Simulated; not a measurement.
# MgF2 (P4_2/mnm): As_F, q = −2, part 2 of 2

Aim: the structure, spin and electronic states of As_F in MgF2 (P4_2/mnm) with charge −2. The model is a cell of 72 host atoms with 1 F taken out and 1 As put in.

Plane-wave PAW DFT, PBEsol; relaxation and single points of a defect supercell at fixed charge in a uniform background.

So far: The starting structure; Geometry, PBEsol.

**3. Single point**

Level of this step: plane-wave PAW DFT, PBEsol; single point of a charged defect supercell on the structure relaxed with PBEsol; PAW set soft_1.

The relaxed structure is kept and the sampling changed to a 2×2×2 shifted mesh. This run also reports how far each state near the gap is spread.

The sampling is now a 2×2×2 shifted mesh.

qm2.point/input.yaml reads:

```yaml
crystal:
  checkpoint: "../qm2.relax.run"
  host: checkpoint
total_charge: -2
basis:
  ecutwfc: 420
  xc_grid: 2
hamiltonian:
  xc: pbesol
  pseudopotentials: { kind: paw, paw: { folder: soft_1 }, xc_functional: pbe }
kpoints:
  mp_grid: { grid: [2, 2, 2], shift: [0.5, 0.5, 0.5] }
scf:
  occupations: { method: fermi_dirac, width: 0.01 }
  max_iter: 80
output:
  forces: true
  eigenvalues: true
  charged_corrections:
    epsilon: [2.03, 2.03, 2.06]
    static_epsilon: [5.73, 5.73, 4.84]
    defect_position: [0.401731, 0.598269, 0.5]
  eigenstates: { localisation: true }
  populations: true
checkpoint:
  read: "../qm2.relax.run"
  write: "../qm2.point.run"
  compress: false
  write_wavefunctions: false
  write_every: 100000
```

Launch:

```console
> dft run input.yaml --threads 4 --pin off --max-ram 15073MiB --backend cpu --events-out ev --progress --plain --runs-dir out
```

Numbers of over 12 decimals in the logs are rounded to 6 here.

Log:

```text
[...]
crystal.checkpoint: the structure is that of <dir>, a `relax` run, at its step 12: its result, under pbesol at a charge of -2 e; 72 atoms read, 0 with a starting moment; crystal.structure_sha256 for this input is
[...]
Crystal: 72 atoms, lattice volume = 791.292 Å³
Basis set: ecut = 420 eV, 15483 PW (Γ), exchange–correlation on 128×128×128 points (8 copies of the dense FFT grid, shifted against one another)
Bands: 365, of which v1, the nominal top of the filled ones, is band 293 counted from 1 (292 counted from 0)
Symmetry: 1 space group operations
[...]
k-points: 4 of 8 (time reversal used)
[...]
SCF iter   4: F=-88421.484859 eV  HF=-88421.484859 eV  |F-HF|=6.43e-9  |Δ(HF+E_count)|=   2.62e-7  Δρ=2.10e-6  dr2=2.04e-8  ethr=1.71e-11  ⟨swp⟩=6.0  Hψ=6983  notcnv=0
SCF 1 converged in 4 iterations: F = -88421.484859 eV  dr2 = 2.04e-8
[...]
SCF converged after 4 iterations
Free energy (F): -88421.484859 eV
[...]
Internal energy: -88421.484859 eV  (E = F + TS)
E sigma→0 (E₀):  -88421.484859 eV
Fermi energy:    8.603624 eV
[...]
--- Forces (eV/Å), atoms counted from 1 ---
  atom   1  Mg     0.00026577    -0.00038182     0.00008035
  atom   2  Mg     0.00234842     0.00281040     0.00035937
  [... 6 atoms left out ...]
  atom   9  F      0.00059074     0.00043755     0.00090591
  [... 5 atoms left out ...]
  atom  15  F      0.00182002     0.00209383    -0.00154643
  [... 9 atoms left out ...]
  atom  25  Mg     0.00834381    -0.00413693    -0.00124450
  [... 2 atoms left out ...]
  atom  28  As    -0.00915353    -0.00669471     0.00097260
  atom  29  F     -0.00053970    -0.00145022     0.00063681
  [... 4 atoms left out ...]
  atom  34  F     -0.00098636     0.00110632    -0.00428870
  atom  35  F      0.00245461    -0.00085825    -0.00034813
  [... 12 atoms left out ...]
  atom  48  F     -0.00010992     0.00063294     0.00084008
  [... 13 atoms left out ...]
  atom  62  Mg    -0.00470377     0.00446422     0.00228640
  [... 5 atoms left out ...]
  atom  68  Mg    -0.00073444     0.00294737    -0.00166061
  [... 4 atoms left out ...]
  max |Σ_I F_I| component: 3.14e-5 eV/Å
[...]
F Makov-Payne    = n/a  (the rows are of the electrons' constant alone; dft place-levels tells what screens the charge)
[...]
--- Band table (eV) ---
[...]
[... further k-points left out ...]
--- Löwdin populations: 72 sites ---
  site symbol       q [e]
     0     Mg      8.3501
     1     Mg      8.3494
  [... 6 atoms left out ...]
     8      F      7.7791
  [... 5 atoms left out ...]
    14      F      7.7791
  [... 9 atoms left out ...]
    24     Mg      8.4368
  [... 2 atoms left out ...]
    27     As     16.8988
    28      F      7.7803
  [... 4 atoms left out ...]
    33      F      7.7812
    34      F      7.7803
  [... 12 atoms left out ...]
    47      F      7.7824
  [... 13 atoms left out ...]
    61     Mg      8.4360
  [... 5 atoms left out ...]
    67     Mg      8.4360
  [... 4 atoms left out ...]
  spilling = 0.004508 (of n_electrons = 586.000000)
```

Elapsed: 94 s, on 4 threads of Arm Neoverse V1, shared host; peak memory 5 GiB; 6.1 min of CPU time.

In the SCF lines HF is the Harris–Foulkes energy and dr2 the Hartree energy of the density residual, in eV; the loop may stop once dr2 is under the threshold and the program's other checks hold. Hψ counts applications of the Hamiltonian.

Under PBEsol at a 2×2×2 shifted mesh the largest force component on this structure is 0.01 eV/Å.

States next to the filling edge at the first k-point, on the run's own zero (eigenstates.tsv). The participation number counts the atoms that a state is spread over, of 72; bands count from 0.

```
spin  band  energy (eV)  occupation  participation  largest share on  share
both   287        2.437        2.00            7.0               F66   0.30
both   288        2.453        2.00            5.7               F66   0.35
both   289        2.498        2.00           14.6               F33   0.15
both   290        6.601        2.00            3.5              As28   0.51
both   291        6.717        2.00            3.6              As28   0.50
both   292        7.172        2.00            3.1              As28   0.56
both   293       10.049        0.00           67.9              As28   0.02
both   294       11.153        0.00           54.1               F72   0.04
both   295       11.338        0.00           61.4               F16   0.03
both   296       11.362        0.00           62.8               F18   0.03
both   297       12.061        0.00           46.7              As28   0.05
```

Under PBEsol at the first k-point of a 2×2×2 shifted mesh, the highest filled state is spread over 3 of 72 atoms, and the lowest empty one, 2.88 eV above it, is spread over 68 of 72 atoms.

Löwdin populations of the atoms near the centre, and their excess over far atoms of the same element, which can also hold differences between inequivalent host sites (the log counts sites from 0):

```
atom  distance from the centre (Å)  electrons  excess
As28                          1.19     16.899       -
Mg68                          2.07      8.436   0.085
Mg62                          2.07      8.436   0.085
Mg25                          2.27      8.437   0.086
 F48                          2.68      7.782   0.003
 F15                          2.81      7.779   0.000
  F9                          2.82      7.779   0.000
 F35                          2.90      7.780   0.001
```

From the caveats of place-levels on the PBEsol run of this state at a 2×2×2 shifted mesh, each cut to its opening words:

- charge −2: it parts from the run that its charge is read beside by 2 carriers, of which the mean alone is read, by its potential at epsilon [2.03, 2.03, 2.06], taken for [...]
- charge −2: the far atoms show a dipole or second moment of the defect's charge, for which the correction takes or leaves out 0.062 eV: further moments aren't read, and [...]
- charge −2: its displacements don't fall off away from the defect: farther atoms stand 0.096 Å off the host's places

**4. Summary of results**

```yaml
charge: −2
total_moment: none, the run has no spin polarisation
energy_gained_in_the_first_finished_relaxation_of_this_state_as_set_up: 8.51 eV, from the randomly displaced start
largest_displacement_from_the_ideal_sites: 1.19 Å
neighbours_of_as28: Mg 2.36, Mg 2.49, Mg 2.49, Mg 2.53, F 2.85, F 2.93, F 2.93, F 2.94, F 2.94, Mg 2.96, Mg 2.96 Å
correction_by_place_levels_image_charge_and_alignment_pbesol: 0.77 eV
move_of_as28_off_its_site: 1.19 Å
highest_filled_state_at_the_first_k_point: spread over 3 of 72 atoms
lowest_empty_state_at_the_first_k_point: 2.88 eV above it, spread over 68 of 72 atoms
```

At charge −2 the cell relaxes by 8.51 eV from its start (a figure that depends in part on that start) in its first finished relaxation; after the last one (PBEsol) atoms stand up to 1.19 Å from the ideal sites; at the first k-point the highest filled state is spread over 3 of 72 atoms and the lowest empty one lies 2.88 eV above it. place-levels (PBEsol) holds charge −2 at 0 μB, and puts (−1/−2) at 5.63 eV above the valence top, with a gap of 6.89 eV. The energy fell by 8.513 eV from the randomly displaced start; against the sites as typed, As28 ends farthest off, by 1.19 Å, once the mean shift is taken out. As28 ends 1.19 Å from where it was put, so the defect's name tells the start alone. Against a neutral run at the same places, place-levels reads the difference in charge as narrow (1.42 Å where it is widest against the cell, wide from 1.59 Å); the carrier so read can be that of either run. What this leaves open: PBEsol makes the gap too small and tends to spread out bound carriers.

[Logs are printed without paths, hosts, clocks, repeated set-up lines and the standing remarks that a program may print on its own settings, such as how far it seeks lower states.]

[Hosts, paths, dates, database ids (printed as entryN), source tags and the programs' standing remarks are cut or masked in the printed files.]

[A defect's name tells the site on which it was built; relaxed atoms can leave that site.]

[For some hosts the program warned that the k-mesh of the response run may be too coarse for force constants and the static dielectric constant; such warnings are not shown here.]
